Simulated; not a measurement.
# H_i (antibonding, by Br) (+1) in a 108-atom cell of BiBrO (P4/nmm), part 2 of 2

Aim: the structure, spin and electronic states of H_i (antibonding, by Br) in BiBrO (P4/nmm) with charge +1. The model is a cell of 108 host atoms with 1 H put in.

Plane-wave PAW DFT, PBEsol; relaxation and single points of a defect supercell at fixed charge in a uniform background.

So far. Step 2 (Geometry, PBEsol): Among the atoms that came to bonding distance: Br105–H109 1.70 Å (from 2.40).

### 3. Single point on the relaxed structure

Level of this step: plane-wave PAW DFT, PBEsol; single point of a charged defect supercell on the structure relaxed with PBEsol.

This run also reports how far each state near the gap is spread.

qp1.point/input.yaml reads:

```yaml
crystal:
  checkpoint: "../qp1.relax_smeared.run"
  host: checkpoint
total_charge: 1
basis:
  ecutwfc: 420
  xc_grid: 2
hamiltonian:
  xc: pbesol
kpoints:
  mp_grid: { grid: [1, 1, 1] }
scf:
  occupations: { method: fermi_dirac, width: 0.01 }
  max_iter: 80
output:
  forces: true
  eigenvalues: true
  charged_corrections:
    epsilon: [7.26, 7.26, 5.05]
    static_epsilon: [52.25, 52.25, 8.43]
    defect_position: [0.750345, 0.583678, 0.714088]
  eigenstates: { localisation: true }
  populations: true
  band_densities: [{ bands: [v1, v1] }, { bands: [c1, c1] }]
  write_density: true
  write_potential: true
  volumetric_format: npy
  elf: true
checkpoint:
  read: "../qp1.relax_smeared.run"
  write: "../qp1.point.run"
  compress: false
  write_wavefunctions: false
  write_every: 100000
```

Command:

```console
$ dft run input.yaml --threads 4 --pin off --max-ram 15073MiB --backend cpu --events-out ev --progress --plain --runs-dir out
```

Numbers of over 12 decimals in the logs are rounded to 6 here.

Log:

```text
[...]
crystal.checkpoint: the structure is that of <dir>, a `relax` run, at its step 9: its result, under pbesol at a charge of 1 e; 109 atoms read, 0 with a starting moment; crystal.structure_sha256 for this input is
[...]
Crystal: 109 atoms, lattice volume = 2288.997 Å³
Basis set: ecut = 420 eV, 44687 PW (Γ), exchange–correlation on 160×160×240 points (8 copies of the dense FFT grid, shifted against one another)
Bands: 613, of which v1, the nominal top of the filled ones, is band 504 counted from 1 (503 counted from 0)
Symmetry: 1 space group operations
[...]
k-points: 1
[...]
Stability of the state it starts from, as read at its close in the unpolarized treatment: not read negative (Ritz values of 1 − χ₀K, real part plus size of imaginary part, from 1.1 to 1.9, by its mixing steps under no symmetry)
[...]
SCF iter   1: F=—  HF=-559473.095554 eV  |F-HF|=—  |Δ(HF+E_count)|=         —  Δρ=7.71e-7  dr2=1.88e-8  ethr=5.90e-12  ⟨swp⟩=5.0  Hψ=1510  notcnv=0
[...]
SCF iter   2: F=-559473.095554 eV  HF=-559473.095554 eV  |F-HF|=1.86e-9  |Δ(HF+E_count)|=   3.03e-9  Δρ=4.74e-7  dr2=6.46e-9  ethr=1.86e-12  ⟨swp⟩=9.0  Hψ=3388  notcnv=0
SCF 1 converged in 2 iterations: F = -559473.095554 eV  dr2 = 6.46e-9
[...]
SCF converged after 2 iterations
Free energy (F): -559473.095554 eV
[...]
Internal energy: -559473.095554 eV  (E = F + TS)
E sigma→0 (E₀):  -559473.095554 eV
Fermi energy:    8.162025 eV
[...]
--- Forces (eV/Å), atoms counted from 1 ---
  atom   1  Bi    -0.00132636     0.00095752    -0.00245341
  atom   2  Bi     0.00210835     0.00109977    -0.00063750
  [... 19 atoms left out ...]
  atom  22  Br     0.00054973    -0.00003744     0.00044754
  [... 46 atoms left out ...]
  atom  69  Br     0.00043837    -0.00127305    -0.00230150
  [... 23 atoms left out ...]
  atom  93  Br    -0.00057775    -0.00034269    -0.00222463
  atom  94  Br    -0.00787303    -0.00786520    -0.00686702
  [... 1 atom left out ...]
  atom  96  O     -0.00057182    -0.00062767    -0.00065470
  [... 7 atoms left out ...]
  atom 104  Bi     0.00257967     0.00147200     0.00159231
  atom 105  Br     0.00508959     0.00646529     0.00643848
  atom 106  Br    -0.00059822     0.00036347     0.00035235
  atom 107  O     -0.00170012     0.00067561    -0.00055198
  [... 1 atom left out ...]
  atom 109  H      0.00047086     0.00064155    -0.00115107
  max |Σ_I F_I| component: 1.95e-5 eV/Å
[...]
F Makov-Payne    = n/a  (the rows are of the electrons' constant alone; dft place-levels tells what screens the charge)
[...]
--- Band table (eV) ---
[...]
--- Löwdin populations: 109 sites ---
  site symbol       q [e]
     0     Bi     13.7517
     1     Bi     13.7531
  [... 19 atoms left out ...]
    21     Br      7.3579
  [... 46 atoms left out ...]
    68     Br      7.3577
  [... 23 atoms left out ...]
    92     Br      7.3577
    93     Br      7.1986
  [... 1 atom left out ...]
    95      O      6.7766
  [... 7 atoms left out ...]
   103     Bi     13.7502
   104     Br      7.1983
   105     Br      7.3579
   106      O      6.7766
  [... 1 atom left out ...]
   108      H      0.8737
  spilling = 0.004239 (of n_electrons = 1008.000000)
--- Band densities, each state counted as filled ---
  window                                       electrons  max residual (eV)  cut levels
  bands: [v1, v1]                               2.000000             2.7e-9           0
  bands: [c1, c1]                               2.000000             1.2e-5           0
```

Wall time 38 s (4 threads of Arm Neoverse V1, shared host); peak memory 3.5 GiB; 2.5 min of CPU time.

States next to the filling edge at the first k-point, on the run's own zero (eigenstates.tsv). The participation number counts the atoms that a state is spread over, of 109; bands count from 0.

```tsv
spin	band	energy (eV)	occupation	participation	largest share on	share
both	498	6.985	2.00	56.7	Br57	0.04
both	499	6.986	2.00	53.7	Br58	0.04
both	500	7.051	2.00	66.7	Br28	0.03
both	501	7.061	2.00	65.1	Br52	0.03
both	502	7.065	2.00	62.4	Br99	0.03
both	503	7.071	2.00	66.5	Br28	0.03
both	504	9.246	0.00	88.1	Bi20	0.02
both	505	9.405	0.00	81.9	Bi7	0.02
both	506	9.604	0.00	85.8	Bi49	0.02
both	507	10.043	0.00	73.5	Bi56	0.04
both	508	10.102	0.00	83.9	Bi32	0.02
```

Under PBEsol at the zone centre alone, the highest filled state is spread over 66 of 109 atoms, and the lowest empty one, 2.17 eV above it, is spread over 88 of 109 atoms.

Löwdin populations of the atoms near the centre, and their excess over far atoms of the same element, which can also hold differences between inequivalent host sites (the log counts sites from 0):

```tsv
atom	distance from the centre (Å)	electrons	excess
H109	0.59	0.874	-
Br94	1.38	7.199	-0.141
Br105	2.15	7.198	-0.141
Bi104	2.80	13.750	-0.001
Br106	3.22	7.358	0.019
Br22	3.22	7.358	0.019
Br69	3.70	7.358	0.018
Br93	3.71	7.358	0.018
```

Smooth density of the highest filled band in the ac plane at fractional y = 0.584, through the centre, with atoms of H within 0.45 Å of it.

Values in units of 1e-3 Å⁻³, 13 rows by 16 columns, each cell a mean:
```
0.2 0.1 0.0 0.1 0.1 0.1 0.0 0.1 0.1 0.1 0.6 0.5 0.1 0.2 0.1 0.3
0.3 0.1 0.3 0.1 0.0 0.1 0.1 0.2 1.0 0.3 0.9 0.7 0.3 0.5 0.1 0.4
0.0 0.3 0.6 0.1 0.0 0.0 0.1 0.1 0.5 0.3 0.0 0.0 0.3 0.3 0.0 0.0
0.0 0.1 0.0 0.0 0.0 0.2 0.2 0.0 0.0 0.0 0.0 0.1 0.0 0.0 0.1 0.2
0.4 0.1 0.1 0.0 0.1 0.6 0.4 0.1 0.2 0.1 0.5 0.6 0.2 0.4 0.3 1.2
0.1 0.0 0.0 0.0 0.0 0.0 0.0 0.2 0.4 0.1 0.2 0.1 0.6 1.3 0.4 0.2
0.1 0.1 0.0 0.1 0.1 0.2 0.1 0.2 0.2 0.2 0.2 0.2 0.2 0.4 0.1 0.1
0.8 0.1 0.2 0.1 0.0 0.1 0.0 0.2 0.6 0.5 3.3 2.5 0.5 1.6 0.3 0.8
0.2 0.7 2.3 0.6 0.0 0.2 0.3 0.4 3.2 1.3 0.5 0.4 1.5 2.7 0.4 0.3
0.0 0.1 0.3 0.1 0.0 0.1 0.1 0.1 0.2 0.2 0.1 0.0 0.0 0.1 0.1 0.1
0.6 0.2 0.2 0.0 0.2 1.8 1.2 0.1 0.2 0.2 0.9 1.3 0.1 0.1 0.6 2.6
0.8 0.1 0.2 0.1 0.1 0.7 0.4 0.6 1.1 0.2 2.2 1.8 1.3 3.7 1.1 1.4
0.1 0.1 0.1 0.1 0.1 0.1 0.1 0.2 0.3 0.1 0.5 0.4 0.5 1.2 0.4 0.3
```
Columns run along a (11.7 Å), rows up along c (16.7 Å). Atoms in or near the plane, at fractional coordinates: H at (0.75, 0.75).

Smooth density of the lowest empty band in the ac plane at fractional y = 0.584, through the centre, with atoms of H within 0.45 Å of it.

Ten steps, logarithmic in the rise over the least value, from '0' (0.01 × 1e-3 Å⁻³) to '9' (2.34 × 1e-3 Å⁻³), each cell a mean:
```
888877788888888777788888887777888
555555555555555555555556666666665
886412225788863121357887424542368
998631247899975323578998633532689
776421135677764212456777642224667
432000001334320011012333321012344
001345543100013455543212345543210
235678876421357788764222467887653
135799987421358999862354268998752
222467764222225677522454335776422
566777777665666777776666777776665
778888888877888888888777888888887
998877778999988767788889887777899
666655556666665555566666655555666
886312224788863122147887631212578
998631247899986322478999864225789
776531245777765312457777653124677
442100001344421000013443210100134
002455543100024555431000245554310
235788876422357888765323578887642
136899987411368999975213689998742
322567753233224677532222246765322
566777777655667778776556677777765
778899998877788999988777888888887
```
Columns run along a (11.7 Å), rows up along c (16.7 Å). Atoms in or near the plane, at fractional coordinates: H at (0.75, 0.75).

ELF in the ac plane at fractional y = 0.584, through the centre, with atoms of H within 0.45 Å of it. It is the smooth field of the valence electrons, not physical close to the nuclei.

Values, 13 rows by 16 columns, each cell a mean:
```
0.29 0.12 0.18 0.13 0.19 0.32 0.17 0.14 0.17 0.13 0.30 0.23 0.11 0.22 0.11 0.26
0.28 0.33 0.60 0.51 0.26 0.29 0.27 0.54 0.58 0.29 0.27 0.24 0.38 0.53 0.31 0.25
0.06 0.43 0.75 0.68 0.23 0.04 0.27 0.70 0.73 0.35 0.06 0.31 0.73 0.79 0.64 0.12
0.51 0.24 0.09 0.10 0.35 0.54 0.34 0.10 0.08 0.32 0.60 0.74 0.63 0.20 0.15 0.42
0.77 0.44 0.17 0.20 0.60 0.79 0.58 0.20 0.17 0.39 0.75 0.68 0.28 0.16 0.27 0.70
0.17 0.16 0.33 0.28 0.14 0.19 0.13 0.28 0.32 0.14 0.13 0.11 0.21 0.34 0.21 0.14
0.32 0.11 0.34 0.25 0.15 0.35 0.15 0.25 0.34 0.11 0.33 0.24 0.15 0.38 0.15 0.23
0.35 0.18 0.21 0.18 0.23 0.37 0.24 0.18 0.21 0.18 0.35 0.30 0.16 0.22 0.16 0.30
0.15 0.45 0.79 0.73 0.29 0.14 0.29 0.73 0.79 0.44 0.15 0.18 0.61 0.81 0.60 0.18
0.16 0.19 0.42 0.35 0.15 0.17 0.14 0.35 0.41 0.18 0.16 0.14 0.27 0.43 0.26 0.14
0.78 0.41 0.06 0.14 0.64 0.80 0.59 0.12 0.07 0.46 0.79 0.72 0.23 0.05 0.28 0.74
0.42 0.25 0.35 0.29 0.31 0.45 0.29 0.31 0.34 0.25 0.43 0.36 0.26 0.36 0.25 0.38
0.26 0.13 0.30 0.22 0.15 0.31 0.13 0.25 0.29 0.12 0.28 0.19 0.17 0.32 0.16 0.21
```
Columns run along a (11.7 Å), rows up along c (16.7 Å). Atoms in or near the plane, at fractional coordinates: H at (0.75, 0.75).

From the caveats of place-levels on the PBEsol run of this state at the zone centre alone, each cut to its opening words:

- charge +1: it parts from the run at its places by a charge that spreads by about 5.7 Å along one vector (2 Å or more is wide), by its potential at epsilon [7.26, 7.26, [...]
- charge +1: its only k-point is the zone centre, where a defect's energies can be off by tenths of an eV or more
- charge +1: its displacements don't fall off away from the defect: farther atoms stand 0.048 Å off the host's places

### 4. Summary of results

```yaml
charge: +1
total_moment: none, the run has no spin polarisation
energy_gained_in_the_first_finished_relaxation_of_this_state_as_set_up: 1.85 eV, from the start as set up
largest_displacement_from_the_places_given_at_the_start: 0.59 Å
neighbours_of_h109: Br 1.70, Br 1.70, Bi 3.32, Bi 3.32, Br 3.42, Br 3.42, Br 3.42, Br 3.42 Å
highest_filled_state_at_the_first_k_point: spread over 66 of 109 atoms
lowest_empty_state_at_the_first_k_point: 2.17 eV above it, spread over 88 of 109 atoms
```

What this shows: At charge +1 the cell relaxes by 1.85 eV from its start (a figure that depends in part on that start) in its first finished relaxation; after the last one (PBEsol) atoms stand up to 0.59 Å from the places given at the start; at the first k-point the highest filled state is spread over 66 of 109 atoms and the lowest empty one lies 2.17 eV above it. place-levels (PBEsol) holds charge +1 at 0 μB. The energy fell by 1.854 eV from the randomly displaced start; against the sites as typed, H109 ends farthest off, by 0.59 Å, once the mean shift is taken out. Against a neutral run at the same places, place-levels reads the difference in charge as wide (5.66 Å where it is widest against the cell, wide from 2.03 Å); the carrier so read can be that of either run. Keep in mind: sampling at the zone centre alone can move energies of charged and open-shell states by tenths of an eV or more in cells of this size; PBEsol makes the gap too small and tends to spread out bound carriers; spin–orbit coupling, which can matter with heavy atoms, is left out.

[Logs are printed without paths, hosts, clocks, repeated set-up lines and the standing remarks that a program may print on its own settings, such as how far it seeks lower states.]

[Hosts, paths, dates, database ids (printed as entryN), source tags and the programs' standing remarks are cut or masked in the printed files.]

[A defect's name tells the site on which it was built; relaxed atoms can leave that site.]

[For some hosts the program warned that the k-mesh of the response run may be too coarse for force constants and the static dielectric constant; such warnings are not shown here.]
